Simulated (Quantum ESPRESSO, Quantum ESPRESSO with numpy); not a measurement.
# C (Diamond) under biaxial strain, [111] free, part 2 of 2

How do the gap, the valleys and the masses of C (Diamond) change in a film strained to its substrate, grown along [111]? The cell was relaxed beforehand at this level; its volume lies 1.1 % under that of the starting entry.

Quantum ESPRESSO 7.5; DFT PBEsol, scalar-relativistic, plane waves, GBRV ultrasoft pseudopotentials.

So far, gap (eV): step 4 (band edges, strain +0 %) 4.03; step 6 (strain -0.005) 4.05; step 8 (strain 0.005) 4.00; step 10 (strain -0.01) 4.05; step 12 (strain 0.01) 3.97.

### 14. Band edges, strain -1.5 %

File bands.in:

```
 &control
  verbosity = 'high'
    calculation='bands',
    prefix='x',
    outdir='./tmp',
    pseudo_dir='./pseudo',
 /
 &system
  nbnd = 12
    ibrav=0,
    nat=2,
    ntyp=1,
    ecutwfc=45.0,
    ecutrho=270.0,
    occupations='smearing',
    smearing='gaussian',
    degauss=0.001,
 /
 &electrons
  diago_full_acc = .true.
  diago_thr_init = 1.0d-9
    conv_thr=1.0d-10,
    mixing_beta=0.7,
    electron_maxstep=100,
 /
 ATOMIC_SPECIES
 C      12.0110  C.upf
CELL_PARAMETERS angstrom
     0.019785736    1.770179351    1.770179351
     1.770179351    0.019785736    1.770179351
     1.770179351    1.770179351    0.019785736
ATOMIC_POSITIONS crystal
 C      0.500197854   0.500197854   0.500197854
 C      0.749802146   0.749802146   0.749802146
K_POINTS crystal
 212
  -0.002599933  0.370365114  0.370365114 1
  -0.002473973  0.381634426  0.381634426 1
   0.008669379  0.370491074  0.381634426 1
   0.008669379  0.381634426  0.370491074 1
   0.005457741  0.378422788  0.386302327 1
  -0.010479472  0.378244653  0.370365114 1
   0.005457741  0.386302327  0.378422788 1
  -0.010479472  0.370365114  0.378244653 1
      [... 204 more points cut here ...]
```

Started as:

```bash
> OMP_NUM_THREADS=1 mpirun -n 3 pw.x -nk 3 -in bands.in > bands.out
```

It took 6.2 s on 3 MPI ranks of Intel Xeon at 2.80GHz (Skylake/Cascade Lake), shared host; peak memory 0.22 GiB.

Principal masses from central differences at 0.008 and 0.03 1/Å; none where several bands meet, where no mass tensor could be fitted or where the gap at the point is too small for a parabola; 0.04 and 0.08 1/Å away from Γ, extrapolated to zero step, since the plane-wave count jumps with k; further search points (duplicates, points on the flank of a listed extremum, points without a mass tensor) are left out. Band extrema:

```
      band          point       k1      k2      k3  valleys in the zone  degeneracy  E - E_VBM (eV)  direct gap there (eV)  m1 (m_e)  m2 (m_e)  m3 (m_e)  DOS mass of one valley (m_e)  conductivity mass (m_e)  non-parabolicity (1/eV)
conduction  (0,0.37,0.37)  -0.0026  0.3704  0.3704                    6           1           4.054                  9.928     0.257     0.323       1.7                         0.521                    0.396                        -
   valence              Γ        0       0       0                    1           2               0                  5.285         -         -         -                             -                        -                        -
```

The gap is 4.054 eV, +19 meV against the first member of the series.

### 15. Cell, strain +1.5 %

File relax.in:

```
 &control
    calculation='relax',
    prefix='x',
    outdir='./tmp',
    pseudo_dir='./pseudo',
    tprnfor=.true.,
    tstress=.true.,
    forc_conv_thr=1.5d-04,
    etot_conv_thr=1.0d-06,
    nstep=40,
 /
 &system
    ibrav=0,
    nat=2,
    ntyp=1,
    ecutwfc=45.0,
    ecutrho=270.0,
    occupations='smearing',
    smearing='gaussian',
    degauss=0.001,
 /
 &electrons
    conv_thr=1.0d-10,
    mixing_beta=0.7,
    electron_maxstep=100,
 /
 &ions
 /
ATOMIC_SPECIES
 C      12.0110  C.upf
CELL_PARAMETERS angstrom
    -0.019600165    1.784104930    1.784104930
     1.784104930   -0.019600165    1.784104930
     1.784104930    1.784104930   -0.019600165
ATOMIC_POSITIONS crystal
 C      0.500000000   0.500000000   0.500000000
 C      0.750000000   0.750000000   0.750000000
K_POINTS automatic
 8 8 8 0 0 0
```

Started as:

```bash
> OMP_NUM_THREADS=1 mpirun -n 3 pw.x -nk 3 -in relax.in > relax.out
```

Wall time 6.1 s (3 MPI ranks); peak memory 0.22 GiB; 17 s of CPU time.

With a free strain of -0.15 %, built into this cell, the stress on the free axis is gone.

### 16. Band edges, strain +1.5 %

File bands.in:

```
 &control
  verbosity = 'high'
    calculation='bands',
    prefix='x',
    outdir='./tmp',
    pseudo_dir='./pseudo',
 /
 &system
  nbnd = 12
    ibrav=0,
    nat=2,
    ntyp=1,
    ecutwfc=45.0,
    ecutrho=270.0,
    occupations='smearing',
    smearing='gaussian',
    degauss=0.001,
 /
 &electrons
  diago_full_acc = .true.
  diago_thr_init = 1.0d-9
    conv_thr=1.0d-10,
    mixing_beta=0.7,
    electron_maxstep=100,
 /
 ATOMIC_SPECIES
 C      12.0110  C.upf
CELL_PARAMETERS angstrom
    -0.019600165    1.784104930    1.784104930
     1.784104930   -0.019600165    1.784104930
     1.784104930    1.784104930   -0.019600165
ATOMIC_POSITIONS crystal
 C      0.499860386   0.499860386   0.499860386
 C      0.750139614   0.750139614   0.750139614
K_POINTS crystal
 212
   0.002237364  0.369939262  0.369939262 1
   0.002112586  0.381297227  0.381297227 1
   0.013595329  0.369814484  0.381297227 1
   0.013595329  0.381297227  0.369814484 1
   0.010180427  0.377882324  0.386001850 1
  -0.005882161  0.378058788  0.369939262 1
   0.010180427  0.386001850  0.377882324 1
  -0.005882161  0.369939262  0.378058788 1
      [... 204 more points cut here ...]
```

Started as:

```bash
> OMP_NUM_THREADS=1 mpirun -n 3 pw.x -nk 3 -in bands.in > bands.out
```

Elapsed: 5.8 s, on 3 MPI ranks; peak memory 0.22 GiB; 17 s of CPU time.

Principal masses from central differences at 0.008 and 0.03 1/Å; none where several bands meet, where no mass tensor could be fitted or where the gap at the point is too small for a parabola; 0.04 and 0.08 1/Å away from Γ, extrapolated to zero step, since the plane-wave count jumps with k; further search points (duplicates, points on the flank of a listed extremum, points without a mass tensor) are left out; none for the valence maximum, since another band lies close below it and the curvature changes within a few kT or between the two step lengths. Band extrema:

```
      band          point      k1      k2      k3  valleys in the zone  degeneracy  E - E_VBM (eV)  direct gap there (eV)  m1 (m_e)  m2 (m_e)  m3 (m_e)  DOS mass of one valley (m_e)  conductivity mass (m_e)  non-parabolicity (1/eV)
conduction  (0,0.37,0.37)  0.0022  0.3699  0.3699                    6           1           3.933                  9.467     0.261     0.319      1.65                         0.516                    0.396                        -
   valence              Γ       0       0       0                    1           1               0                  5.314         -         -         -                             -                        -                        -
```

The gap is 3.933 eV, -101 meV against the first member of the series.

### 17. Cell, strain -2 %

relax.in, as its differences from that of step 15:

```diff
@@ -31,5 +31,5 @@
 CELL_PARAMETERS angstrom
-    -0.019600165    1.784104930    1.784104930
-     1.784104930   -0.019600165    1.784104930
-     1.784104930    1.784104930   -0.019600165
+     0.026399766    1.767908134    1.767908134
+     1.767908134    0.026399766    1.767908134
+     1.767908134    1.767908134    0.026399766
 ATOMIC_POSITIONS crystal
```

Started as:

```bash
> OMP_NUM_THREADS=1 mpirun -n 3 pw.x -nk 3 -in relax.in > relax.out
```

It took 6.3 s on 3 MPI ranks; peak memory 0.22 GiB.

With a free strain of +0.23 %, built into this cell, the stress on the free axis is gone.

### 18. Band edges, strain -2 %

File bands.in:

```
 &control
  verbosity = 'high'
    calculation='bands',
    prefix='x',
    outdir='./tmp',
    pseudo_dir='./pseudo',
 /
 &system
  nbnd = 12
    ibrav=0,
    nat=2,
    ntyp=1,
    ecutwfc=45.0,
    ecutrho=270.0,
    occupations='smearing',
    smearing='gaussian',
    degauss=0.001,
 /
 &electrons
  diago_full_acc = .true.
  diago_thr_init = 1.0d-9
    conv_thr=1.0d-10,
    mixing_beta=0.7,
    electron_maxstep=100,
 /
 ATOMIC_SPECIES
 C      12.0110  C.upf
CELL_PARAMETERS angstrom
     0.026399766    1.767908134    1.767908134
     1.767908134    0.026399766    1.767908134
     1.767908134    1.767908134    0.026399766
ATOMIC_POSITIONS crystal
 C      0.500277711   0.500277711   0.500277711
 C      0.749722289   0.749722289   0.749722289
K_POINTS crystal
 212
  -0.003440253  0.373069304  0.373069304 1
  -0.003272187  0.384324157  0.384324157 1
   0.007814599  0.373237370  0.384324157 1
   0.007814599  0.384324157  0.373237370 1
   0.004636970  0.381146527  0.388986069 1
  -0.011279795  0.380908846  0.373069304 1
   0.004636970  0.388986069  0.381146527 1
  -0.011279795  0.373069304  0.380908846 1
      [... 204 more points cut here ...]
```

Started as:

```bash
> OMP_NUM_THREADS=1 mpirun -n 3 pw.x -nk 3 -in bands.in > bands.out
```

Elapsed: 6.4 s, on 3 MPI ranks; peak memory 0.22 GiB.

Principal masses from central differences at 0.008 and 0.03 1/Å; none where several bands meet, where no mass tensor could be fitted or where the gap at the point is too small for a parabola; 0.04 and 0.08 1/Å away from Γ, extrapolated to zero step, since the plane-wave count jumps with k; further search points (duplicates, points on the flank of a listed extremum, points without a mass tensor) are left out. Band extrema:

```
      band          point       k1      k2      k3  valleys in the zone  degeneracy  E - E_VBM (eV)  direct gap there (eV)  m1 (m_e)  m2 (m_e)  m3 (m_e)  DOS mass of one valley (m_e)  conductivity mass (m_e)  non-parabolicity (1/eV)
conduction  (0,0.37,0.37)  -0.0034  0.3731  0.3731                    6           1           4.049                  9.978     0.248      0.34      1.74                         0.528                    0.397                        -
   valence              Γ        0       0       0                    1           2               0                  5.179         -         -         -                             -                        -                        -
```

The gap is 4.049 eV, +14 meV against the first member of the series.

### 19. Cell, strain +2 %

relax.in, as its differences from that of step 17:

```diff
@@ -31,5 +31,5 @@
 CELL_PARAMETERS angstrom
-     0.026399766    1.767908134    1.767908134
-     1.767908134    0.026399766    1.767908134
-     1.767908134    1.767908134    0.026399766
+    -0.026122866    1.786467476    1.786467476
+     1.786467476   -0.026122866    1.786467476
+     1.786467476    1.786467476   -0.026122866
 ATOMIC_POSITIONS crystal
```

Started as:

```bash
> OMP_NUM_THREADS=1 mpirun -n 3 pw.x -nk 3 -in relax.in > relax.out
```

Wall time 6.4 s (3 MPI ranks); peak memory 0.22 GiB.

With a free strain of -0.21 %, built into this cell, the stress on the free axis is gone.

### 20. Band edges, strain +2 %

File bands.in:

```
 &control
  verbosity = 'high'
    calculation='bands',
    prefix='x',
    outdir='./tmp',
    pseudo_dir='./pseudo',
 /
 &system
  nbnd = 12
    ibrav=0,
    nat=2,
    ntyp=1,
    ecutwfc=45.0,
    ecutrho=270.0,
    occupations='smearing',
    smearing='gaussian',
    degauss=0.001,
 /
 &electrons
  diago_full_acc = .true.
  diago_thr_init = 1.0d-9
    conv_thr=1.0d-10,
    mixing_beta=0.7,
    electron_maxstep=100,
 /
 ATOMIC_SPECIES
 C      12.0110  C.upf
CELL_PARAMETERS angstrom
    -0.026122866    1.786467476    1.786467476
     1.786467476   -0.026122866    1.786467476
     1.786467476    1.786467476   -0.026122866
ATOMIC_POSITIONS crystal
 C      0.499825464   0.499825464   0.499825464
 C      0.750174536   0.750174536   0.750174536
K_POINTS crystal
 212
   0.002963381  0.372357555  0.372357555 1
   0.002797078  0.383730560  0.383730560 1
   0.014336387  0.372191252  0.383730560 1
   0.014336387  0.383730560  0.372191252 1
   0.010887716  0.380281890  0.388441413 1
  -0.005196142  0.380517078  0.372357555 1
   0.010887716  0.388441413  0.380281890 1
  -0.005196142  0.372357555  0.380517078 1
      [... 204 more points cut here ...]
```

Started as:

```bash
> OMP_NUM_THREADS=1 mpirun -n 3 pw.x -nk 3 -in bands.in > bands.out
```

Run time: 5.8 s. Hardware: 3 MPI ranks; peak memory 0.22 GiB.

Principal masses from central differences at 0.008 and 0.03 1/Å; none where several bands meet, where no mass tensor could be fitted or where the gap at the point is too small for a parabola; 0.04 and 0.08 1/Å away from Γ, extrapolated to zero step, since the plane-wave count jumps with k; further search points (duplicates, points on the flank of a listed extremum, points without a mass tensor) are left out; none for the valence maximum, since another band lies close below it and the curvature changes within a few kT or between the two step lengths. Band extrema:

```
      band          point     k1      k2      k3  valleys in the zone  degeneracy  E - E_VBM (eV)  direct gap there (eV)  m1 (m_e)  m2 (m_e)  m3 (m_e)  DOS mass of one valley (m_e)  conductivity mass (m_e)  non-parabolicity (1/eV)
conduction  (0,0.37,0.37)  0.003  0.3724  0.3724                    6           1           3.902                  9.366     0.253     0.333      1.66                         0.519                    0.397                        -
   valence              Γ      0       0       0                    1           1               0                   5.24         -         -         -                             -                        -                        -
```

The gap is 3.902 eV, -132 meV against the first member of the series.

### 21. The series

This step: DFT PBEsol, scalar-relativistic, plane waves, GBRV ultrasoft pseudopotentials (Quantum ESPRESSO with numpy post-processing).

In-plane strain imposed, axis 111 free. Series, by row:

```
imposed strain  strain of the first free axis  strain of the second free axis  pressure (GPa)  volume (Å³/atom)  gap (eV)  VBM            CBM  electron conductivity mass (m_e)  hole conductivity mass (m_e)  next valence level below the top (eV)
         -0.02                        0.00228                               -           18.63             5.402     4.049    Γ  (0,0.37,0.37)                             0.397                             -                                      -
        -0.015                         0.0017                               -           13.67             5.454     4.054    Γ  (0,0.37,0.37)                             0.396                             -                                 0.0914
         -0.01                        0.00113                               -            8.91             5.506     4.053    Γ  (0,0.37,0.37)                             0.395                             -                                 0.0548
        -0.005                        5.70e-4                               -            4.37             5.559     4.046    Γ  (0,0.37,0.37)                             0.394                             -                                 0.0247
             0                        3.00e-5                               -            0.02             5.612     4.035    Γ  (0,0.37,0.37)                             0.394                         0.452                                      -
         0.005                       -5.10e-4                               -           -4.14             5.665         4    Γ  (0,0.37,0.37)                             0.394                             -                                 0.0184
          0.01                       -0.00103                               -           -8.11             5.719     3.966    Γ  (0,0.37,0.37)                             0.395                             -                                 0.0319
         0.015                       -0.00154                               -           -11.9             5.772     3.933    Γ  (0,0.37,0.37)                             0.396                             -                                 0.0394
          0.02                       -0.00205                               -          -15.51             5.826     3.902    Γ  (0,0.37,0.37)                             0.397                             -                                 0.0419
```

### 22. Summary of results

| Item | Value |
| --- | --- |
| strain -2 % | gap 4.049 eV, electron conductivity mass 0.397 mₑ |
| strain -1.5 % | gap 4.054 eV, electron conductivity mass 0.396 mₑ |
| strain -1 % | gap 4.053 eV, electron conductivity mass 0.395 mₑ |
| strain -0.5 % | gap 4.046 eV, electron conductivity mass 0.394 mₑ |
| strain +0 % | gap 4.035 eV, electron conductivity mass 0.394 mₑ |
| strain +0.5 % | gap 4.000 eV, electron conductivity mass 0.394 mₑ |
| strain +1 % | gap 3.966 eV, electron conductivity mass 0.395 mₑ |
| strain +1.5 % | gap 3.933 eV, electron conductivity mass 0.396 mₑ |
| strain +2 % | gap 3.902 eV, electron conductivity mass 0.397 mₑ |

**Reading.** Under compression the gap changes by +7 meV for each per cent of compression (line through 5 points, worst residual 6 meV). Under tension the gap changes by -66 meV for each per cent of tension (line through 5 points, worst residual 1 meV). At small strain the free axis responds with -0.11 times the imposed strain. The strain splits the valence top: the next level lies 55 meV below it at -1 % and 32 meV below it at +1 %. Without spin–orbit coupling, spacings that are not well above its splitting, and the hole masses, are not those of the real crystal. The structure type is kept, and no dislocations or phase changes relieve the strain. The electron mass in the table averages three directions; which valleys are lowest decides the masses in and across the plane. Masses in the series are curvatures where the edge is a single band and thermal averages where it is degenerate or crowded, so they are not all alike in kind. Semilocal functionals usually give gaps that are too small, and light masses that are too light along with them.

[Launcher and loader lines and one remark on files are left out of these logs.]

[Logs are printed without paths, hosts, clocks, repeated set-up lines and the standing remarks that a program may print on its own settings, such as how far it seeks lower states.]

[Hosts, paths, dates, database ids (printed as entryN), source tags and the programs' standing remarks are cut or masked in the printed files.]
